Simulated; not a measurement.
# CsPb2Cl5 (I4/mcm): spin-orbit coupling beyond the local functionals

Aim: the spin-orbit change of the gap of CsPb2Cl5 (I4/mcm).

Calculated with an electronic-structure code; density functionals with and without spin-orbit coupling, plane waves, PAW.

**1. The starting structure**

The structure is tetragonal, space group I4/mcm (No. 140). The conventional cell has a = 8.107 Å, b = 8.107 Å, c = 14.698 Å, α = 90.00°, β = 90.00°, γ = 90.00°. Cs has 10 Cl at 3.57 to 3.67 Å nearest. Nearest to Pb lie 8 Cl at 2.74 to 3.21 Å. Nearest to Cl lie 3 Pb at 2.74 to 3.21 Å and 2 Cs at 3.57 Å. Nearest to Cl lie 4 Pb at 3.02 Å and 2 Cs at 3.67 Å. Farther neighbours and most contacts between anions are not listed.

The cell and positions come from the Crystallography Open Database and are kept as given unless a step says otherwise. Spin-orbit coupling is left out unless a step names it. The default PAW set here is soft_2. Its files were made with PBE.

**2. HSE06, 2×2×2 mesh**

This step: DFT, HSE06, plane waves, PAW.

Input file input.yaml:

```yaml
crystal:
  lattice:
    - [-4.0535, 4.0535, 7.349]
    - [4.0535, -4.0535, 7.349]
    - [4.0535, 4.0535, -7.349]
  atoms:
    - { symbol: Cs, position: [0.25, 0.25, 0.0] }
    - { symbol: Cs, position: [0.75, 0.75, 0.0] }
    - { symbol: Pb, position: [0.33162, 0.16838, 0.5] }
    - { symbol: Pb, position: [0.16838, 0.66838, 0.83676] }
    - { symbol: Pb, position: [0.66838, 0.83162, 0.5] }
    - { symbol: Pb, position: [0.83162, 0.33162, 0.16324] }
    - { symbol: Cl, position: [0.2805, 0.4707, 0.5] }
    - { symbol: Cl, position: [0.4707, 0.9707, 0.1902] }
    - { symbol: Cl, position: [0.9707, 0.7805, 0.5] }
    - { symbol: Cl, position: [0.7805, 0.2805, 0.8098] }
    - { symbol: Cl, position: [0.2195, 0.7195, 0.1902] }
    - { symbol: Cl, position: [0.0293, 0.2195, 0.5] }
    - { symbol: Cl, position: [0.5293, 0.0293, 0.8098] }
    - { symbol: Cl, position: [0.7195, 0.5293, 0.5] }
    - { symbol: Cl, position: [0.0, 0.0, 0.0] }
    - { symbol: Cl, position: [0.5, 0.5, 0.0] }
kpoints:
  mp_grid: { grid: [2, 2, 2] }
  band_path:
    path:
      - [0.0, 0.0, 0.0]
      - [0.0, 0.0, 0.5]
      - [0.25, 0.25, 0.25]
      - [0.0, 0.5, 0.0]
      - [0.5, 0.5, -0.5]
      - [0.32605782, 0.67394218, -0.32605782]
      - [-0.32605782, 0.32605782, 0.32605782]
      - [-0.15211564, 0.15211564, 0.5]
      - [-0.260846256, 0.260846256, 0.260846256]
      - [0.0, 0.0, 0.35]
    npoints: 1
hamiltonian:
  xc: hse06
scf:
  occupations: { method: fixed }
  n_extra_bands: 9
output:
  eigenvalues: true
  write_density: true
  write_potential: true
  elf: true
  volumetric_format: npy
```

The run is started by

```console
$ dft run input.yaml --threads 3 --pin off --max-ram 92160MiB --backend cuda --events-out ev --progress --plain --runs-dir out --devices 1 --max-vram 13GiB
```

Numbers of over 12 decimals in the logs are rounded to 6 here.

The program printed:

```text
scf.n_extra_bands = 9 over 72 filled bands (N_el = 144.0): the run solves 81 bands
GPUs: using 1 of 1 available (devices: 1).
Engine: dft, x86_64-unknown-linux-gnu
Pseudopotentials: kind: paw
Pseudopotential: Cs, paw, valence charge 9, recommended cutoff 420 eV (normal), Cs.paw
Pseudopotential: Pb, paw, valence charge 14, recommended cutoff 420 eV (normal), Pb.paw
Pseudopotential: Cl, paw, valence charge 7, recommended cutoff 420 eV (normal), Cl.paw
Functional definition: HSE06
  parameter a = 0.25
  parameter omega = 0.11/bohr
  exchange = pbe_x - a*pbe_x_sr(omega) + a*exact_x_sr(omega)
  correlation = pbe_c
davidson cushion auto → on  (no smearing: the cushion is to keep the highest requested band from converging to the state above it; pin scf.eigensolver.cushion to override)
concurrent solve slots: 2 of 3 are kept, ahead of what memory takes: no pass of the eigensolver takes more rounds on 2
device memory: the entry about to start is reckoned to put 4.0 GiB on a device that reports 56.2 GiB free (of which the cap on the GPU budget leaves the run 13.0 GiB)
GPU FFT provider: cuFFT
GPU libraries: cuBLAS 13.8.2, cuFFT 12.4.0, cuSOLVER 12.3.4
Crystal: 16 atoms, lattice volume = 483.002 Å³
Basis set: ecut = 420 eV, 9485 PW (Γ)
Bands: 81, of which v1, the nominal top of the filled ones, is band 72 counted from 1 (71 counted from 0)
Symmetry: 16 space group operations
Space group: I4/mcm (ITA 140), of the structure as read, at distance tolerance 7.8e-5 Å
k-points: 4 of 8
Non-local potential: Cs, projectors of the file, l = 0: 3, l = 1: 2, l = 2: 2, l = 3: 2
Non-local potential: Pb, projectors of the file, l = 0: 2, l = 1: 2, l = 2: 2, l = 3: 2
Non-local potential: Cl, projectors of the file, l = 0: 2, l = 1: 2, l = 2: 2
PAW form: soft (Blöchl's): semilocal exchange-correlation on the pseudo side does not see the compensation charge
PAW frozen core: Cs, regenerated for the run's functional, and the local potential with it (the file was generated under x = pbe(κ = 0.804, μ = 0.219515), c = pbe(β = 0.066725))
PAW frozen core: Pb, regenerated for the run's functional, and the local potential with it (the file was generated under x = pbe(κ = 0.804, μ = 0.219515), c = pbe(β = 0.066725))
PAW frozen core: Cl, regenerated for the run's functional, and the local potential with it (the file was generated under x = pbe(κ = 0.804, μ = 0.219515), c = pbe(β = 0.066725))
PAW one-centre angular grid: Cs, 194 points (default); XC on 96 Gauss nodes
PAW one-centre angular grid: Pb, 590 points (default); XC on 64 Gauss nodes
PAW one-centre angular grid: Cl, 110 points (default); XC on 64 Gauss nodes
Initial density: superposition of atomic densities (neutral atoms: chi_scale 0, normalization atom), corrected by the library's trained network
[...]
Frozen-core exchange: fock
SCF iter   1: F=—  HF=-69815.834738 eV  |F-HF|=—  |Δ(HF+E_count)|=         —  Δρ=2.25e-5  dr2=2.45e-6  ethr=3.38e-7  ⟨swp⟩=2.5  Hψ=720  notcnv=0
preconditioner: auto → none  [insulator: Δε(μ)=4.812 eV  Ē_g=14.595 eV  n_scr=88 (ndim 8)  ℏωp=20.3 eV  f_vac=0.080]
SCF iter   2: F=—  HF=-69815.834741 eV  |F-HF|=—  |Δ(HF+E_count)|=   2.86e-6  Δρ=1.02e-5  dr2=3.50e-7  ethr=1.19e-9  ⟨swp⟩=5.0  Hψ=1301  notcnv=0
SCF iter   3: F=—  HF=-69815.834742 eV  |F-HF|=—  |Δ(HF+E_count)|=   1.07e-6  Δρ=3.98e-6  dr2=1.15e-7  ethr=1.56e-10  ⟨swp⟩=4.8  Hψ=1145  notcnv=0  defer=1
iter 4 solved again at ethr=6.07e-12 eV; its pass at ethr=7.58e-11 eV (dr2=8.74e-9 eV) is discarded
SCF iter   4: F=-69815.834742 eV  HF=-69815.834742 eV  |F-HF|=7.57e-9  |Δ(HF+E_count)|=   3.34e-8  Δρ=1.15e-6  dr2=1.01e-8  ethr=6.07e-12  ⟨swp⟩=2.2  Hψ=1699  notcnv=0
SCF 3 converged in 4 iterations: F = -69815.834742 eV  dr2 = 1.01e-8
[...]
hybrid outer 2: dexx = +1.072e-6 eV, tail = 3.99e-8 eV, Δε = 1.77e-3 eV (about 4.77e-5 eV left of the loop's levels)
device memory: the entry about to start is reckoned to put 2.0 GiB on a device that reports 49.8 GiB free (of which the cap on the GPU budget leaves the run 13.0 GiB)
NSCF: frozen V_eff on 10 k-points
hybrid SCF converged: 2 outer / 10 inner (+3 warm-up), last move |dexx| = 1.07e-6 eV, tail = 3.99e-8 eV
Stability not checked: this state was not tested for a lower state beside it, because the functional holds exact exchange (a hybrid, or Hartree-Fock), whose exchange loop this test does not read (fock_operator; see scf.lower_state_search)
Free energy (F): -69815.834742 eV
Frozen-core exchange: fock
Harris-Foulkes:  -69815.834742 eV  (|F-HF|=7.57e-9)
Internal energy: -69815.834742 eV  (E = F + TS)
E sigma→0 (E₀):  -69815.834742 eV
Fermi energy:    2.742081 eV
--- Per-component energies (eV) ---
  E_band       = -867.327461
  E_kinetic    = 3040.215959
  E_local      = -9188.278357  (includes V_loc(G=0)·N_el)
  E_nonlocal   = 1744.456984
  E_hartree    = 3548.095539
  E_xc         = -1846.812390
  E_vxc        = -1603.854078  (∫ρ·V_xc dr)
  E_exx        = -310.679469  (= α·E_x^exact, valence–valence)
  E_paw        = -58522.277841  (= ΣΔE_a)
  E_vpaw       = -1334.701013  (= ΣTr[D̂ρ^β])
  E_aug_tail   = 0.001091  (compensation charges beyond the density's cutoff)
  E_ewald      = -8280.452805
  E_core_change = -0.103454  (= ΣΔE_core)
  E_smearing   = -0.000000  (= −TS)
  E_closure    = -0.000000  (closes the sum)
  Σ components = -69815.834742   (vs F -69815.834742, Δ=0.00e0)
--- Band table (eV) ---
  k-point 0: bands = [... 68 lower, 1.9734, 2.2333, 2.5219, 2.5219, 7.5882, 7.8996, 8.0925, 8.1886, ... 5 higher]
  k-point 1: bands = [... 68 lower, 2.4692, 2.5021, 2.5828, 2.6683, 7.6406, 7.6524, 8.2602, 8.3572, ... 5 higher]
  k-point 2: bands = [... 68 lower, 2.1803, 2.1803, 2.7421, 2.7421, 8.1888, 8.1888, 8.3330, 8.3330, ... 5 higher]
  k-point 3: bands = [... 68 lower, 2.2467, 2.4198, 2.5431, 2.5431, 7.5541, 7.7053, 7.7696, 8.1466, ... 5 higher]
```

The job ended after 51 s (1 × NVIDIA H100 80GB HBM3 (shared by 6 runs) with 3 threads of AMD EPYC 7R13 (Zen 3), shared host; peak memory 1.6 GiB).

The column dr2 measures how far the density is from self-consistency, as an energy; F and HF (Harris–Foulkes) agree once it is small.

Numbers from this step:

```yaml
gap: 4.785 eV
valence_top_at: k = (-0.261, 0.261, 0.261)
conduction_bottom_at: M
least_direct_gap: 4.924 eV
exact_exchange_fraction: 0.25
```

The gap is indirect, with the least direct gap 0.14 eV higher.

**3. HSE06+SOC, 2×2×2 mesh**

The many-body steps leave out spin-orbit coupling, so its effect is taken from a two-component run, with twice the bands.

This step: DFT, HSE06 with spin-orbit coupling, plane waves, PAW.

Edit input.yaml of step 2 so:

```diff
@@ -41,8 +41,7 @@
   occupations: { method: fixed }
-  n_extra_bands: 9
+  n_extra_bands: 18
+magnetization:
+  noncollinear: true
+  spin_orbit: true
 output:
   eigenvalues: true
-  write_density: true
-  write_potential: true
-  elf: true
-  volumetric_format: npy
```

The program printed:

```text
[...]
GPUs: using 1 of 1 available (devices: 1).
[...]
non-collinear run that drives no moment, with spin-orbit: no starting moment large enough to seed its density (crystal.atoms[].spin), no starting occupations that ask for one, no magnetisation constraint and no magnetic field, so the semilocal B_xc is pinned to zero
[...]
GPU FFT provider: cuFFT
GPU libraries: cuBLAS 13.8.2, cuFFT 12.4.0, cuSOLVER 12.3.4
Crystal: 16 atoms, lattice volume = 483.002 Å³
Basis set: ecut = 420 eV, 9485 PW (Γ)
Bands: 162, of which v1, the nominal top of the filled ones, is band 144 counted from 1 (143 counted from 0)
Symmetry: 16 space group operations + 16 with time reversal
[...]
k-points: 4 of 8
Projection manifold: j_resolved (fully-relativistic pseudo-atomic orbitals)
[...]
GPU buffer pool allocated for 262144 grid points (all kernels)
[...]
SCF iter   1: F=—  HF=-69949.980801 eV  |F-HF|=—  |Δ(HF+E_count)|=         —  Δρ=2.35e-2  dr2=8.15e0  dr2_m=0.00e0 (ungated)  ethr=1.00e-1  |M|=0.00e0 ∫|m|=0.00e0 μB  |m|>n=0.0e0 m-floor=0.0e0 τ_xc=0.0e0  β_m=0.30  ⟨swp⟩=4.8  Hψ=2345  notcnv=0
[...]
SCF iter   6: F=-69946.653449 eV  HF=-69946.653571 eV  |F-HF|=1.23e-4  |Δ(HF+E_count)|=   7.28e-4  Δρ=1.46e-4  dr2=2.00e-4  dr2_m=0.00e0 (ungated)  ethr=1.46e-6  |M|=0.00e0 ∫|m|=0.00e0 μB  |m|>n=0.0e0 m-floor=0.0e0 τ_xc=0.0e0  ⟨swp⟩=4.2  Hψ=1871  notcnv=0
SCF 1 stopped early in 6 iterations: F = -69946.653449 eV  dr2 = 2.00e-4
[...]
GPU FFT provider: cuFFT
GPU libraries: cuBLAS 13.8.2, cuFFT 12.4.0, cuSOLVER 12.3.4
Projection manifold: j_resolved (fully-relativistic pseudo-atomic orbitals)
[...]
GPU buffer pool allocated for 262144 grid points (all kernels)
[...]
Frozen-core exchange: fock
SCF iter   1: F=—  HF=-69853.489079 eV  |F-HF|=—  |Δ(HF+E_count)|=         —  Δρ=4.35e-3  dr2=9.83e-2  dr2_m=0.00e0 (ungated)  ethr=1.39e-6  |M|=0.00e0 ∫|m|=0.00e0 μB  |m|>n=0.0e0 m-floor=0.0e0 τ_xc=0.0e0  β_m=0.30  ⟨swp⟩=8.2  Hψ=3649  notcnv=0
[...]
SCF iter   7: F=-69853.486087 eV  HF=-69853.486087 eV  |F-HF|=8.06e-7  |Δ(HF+E_count)|=   1.59e-5  Δρ=1.41e-5  dr2=2.92e-6  dr2_m=0.00e0 (ungated)  ethr=3.03e-8  |M|=0.00e0 ∫|m|=0.00e0 μB  |m|>n=0.0e0 m-floor=0.0e0 τ_xc=0.0e0  ⟨swp⟩=3.0  Hψ=1726  notcnv=0
SCF 2 stopped early in 7 iterations: F = -69853.486087 eV  dr2 = 2.92e-6
hybrid outer 1: dexx = +3.572e-2 eV, tail = 9.22e-5 eV
GPU FFT provider: cuFFT
GPU libraries: cuBLAS 13.8.2, cuFFT 12.4.0, cuSOLVER 12.3.4
Projection manifold: j_resolved (fully-relativistic pseudo-atomic orbitals)
GPU buffer pool allocated for 262144 grid points (all kernels)
[...]
Frozen-core exchange: fock
SCF iter   1: F=—  HF=-69853.485440 eV  |F-HF|=—  |Δ(HF+E_count)|=         —  Δρ=1.79e-5  dr2=1.30e-6  dr2_m=0.00e0 (ungated)  ethr=3.20e-7  |M|=0.00e0 ∫|m|=0.00e0 μB  |m|>n=0.0e0 m-floor=0.0e0 τ_xc=0.0e0  β_m=0.30  ⟨swp⟩=3.0  Hψ=1482  notcnv=0
[...]
SCF iter   4: F=-69853.485442 eV  HF=-69853.485442 eV  |F-HF|=3.91e-9  |Δ(HF+E_count)|=   2.73e-8  Δρ=1.59e-6  dr2=1.69e-8  dr2_m=0.00e0 (ungated)  ethr=6.71e-12  |M|=0.00e0 ∫|m|=0.00e0 μB  |m|>n=0.0e0 m-floor=0.0e0 τ_xc=0.0e0  ⟨swp⟩=4.0  Hψ=3275  notcnv=0
SCF 3 converged in 4 iterations: F = -69853.485442 eV  dr2 = 1.69e-8
[...]
NSCF: frozen V_eff on 10 k-points
[...]
Magnetization: |M| = 0.0000 μB,  M = (+0.0000, +0.0000, +0.0000) μB
Absolute magnetization: 0.0000 μB (∫|m|)
  site 0: m = (+0.0000, +0.0000, +0.0000) μB, |m| = 0.0000 μB  (R = 1.47 Å)
  site 1: m = (+0.0000, +0.0000, +0.0000) μB, |m| = 0.0000 μB  (R = 1.47 Å)
  site 2: m = (+0.0000, +0.0000, +0.0000) μB, |m| = 0.0000 μB  (R = 1.13 Å)
  site 3: m = (+0.0000, +0.0000, +0.0000) μB, |m| = 0.0000 μB  (R = 1.13 Å)
  site 4: m = (+0.0000, +0.0000, +0.0000) μB, |m| = 0.0000 μB  (R = 1.13 Å)
  site 5: m = (+0.0000, +0.0000, +0.0000) μB, |m| = 0.0000 μB  (R = 1.13 Å)
  site 6: m = (+0.0000, +0.0000, +0.0000) μB, |m| = 0.0000 μB  (R = 1.13 Å)
  site 7: m = (+0.0000, +0.0000, +0.0000) μB, |m| = 0.0000 μB  (R = 1.13 Å)
[...]
site 12: m = (+0.0000, +0.0000, +0.0000) μB, |m| = 0.0000 μB  (R = 1.13 Å)
  site 13: m = (+0.0000, +0.0000, +0.0000) μB, |m| = 0.0000 μB  (R = 1.13 Å)
  site 14: m = (+0.0000, +0.0000, +0.0000) μB, |m| = 0.0000 μB  (R = 1.24 Å)
  site 15: m = (+0.0000, +0.0000, +0.0000) μB, |m| = 0.0000 μB  (R = 1.24 Å)
Free energy (F): -69853.485443 eV
Frozen-core exchange: fock
[...]
Internal energy: -69853.485443 eV  (E = F + TS)
E sigma→0 (E₀):  -69853.485443 eV
Fermi energy:    2.738955 eV
[...]
--- Band table (eV) ---
  k-point 0: bands = [... 140 lower, 2.5146, 2.5146, 2.5273, 2.5273, 6.8888, 6.8888, 7.0879, 7.0879, ... 14 higher]
  k-point 1: bands = [... 140 lower, 2.5910, 2.5910, 2.6763, 2.6763, 7.0531, 7.0531, 7.0796, 7.0796, ... 14 higher]
  k-point 2: bands = [... 140 lower, 2.7390, 2.7390, 2.7390, 2.7390, 7.3232, 7.3232, 7.3232, 7.3232, ... 14 higher]
  k-point 3: bands = [... 140 lower, 2.5294, 2.5294, 2.5531, 2.5531, 6.8557, 6.8557, 7.0768, 7.0768, ... 14 higher]
```

Elapsed: 4.2 min, on 1 × NVIDIA H100 80GB HBM3 (shared by 6 runs) with 3 threads; peak memory 3.4 GiB.

This step gave:

| Item | Value |
| --- | --- |
| gap | 4.089 eV |
| valence top at | k = (-0.261, 0.261, 0.261) |
| conduction bottom at | M |
| least direct gap | 4.303 eV |
| exact-exchange fraction | 0.25 |

The gap stands −0.70 eV against HSE06.

**4. Together**

Times are wall times on 1 × NVIDIA H100 80GB HBM3 (shared by 6 runs) with 3 threads of AMD EPYC 7R13 (Zen 3), shared host, good to a factor of about two.

```csv
level,gap (eV),with coupling (eV),change (eV),time,with coupling
HSE06,4.79,4.09,−0.70,51 s,4.2 min
```

**5. Outcome**

* HSE06: 4.79 eV
* HSE06+SOC: 4.09 eV

**Reading.** Spin-orbit coupling changes the gap by −0.70 eV and the least direct gap by −0.62 eV.

[Paths, hosts, dates, memory and timing lines, banners, echoed tables and standing remarks are left out of the program output.]

[Logs are printed without paths, hosts, clocks, repeated set-up lines and the standing remarks that a program may print on its own settings, such as how far it seeks lower states.]

[Runs of the session that timed out or met a known fault of the program may be left out.]

[Cells called generated may have been cut or substituted from an entry of the Crystallography Open Database or the Materials Project.]

[Hosts, paths, dates, database ids (printed as entryN), source tags and the programs' standing remarks are cut or masked in the printed files.]
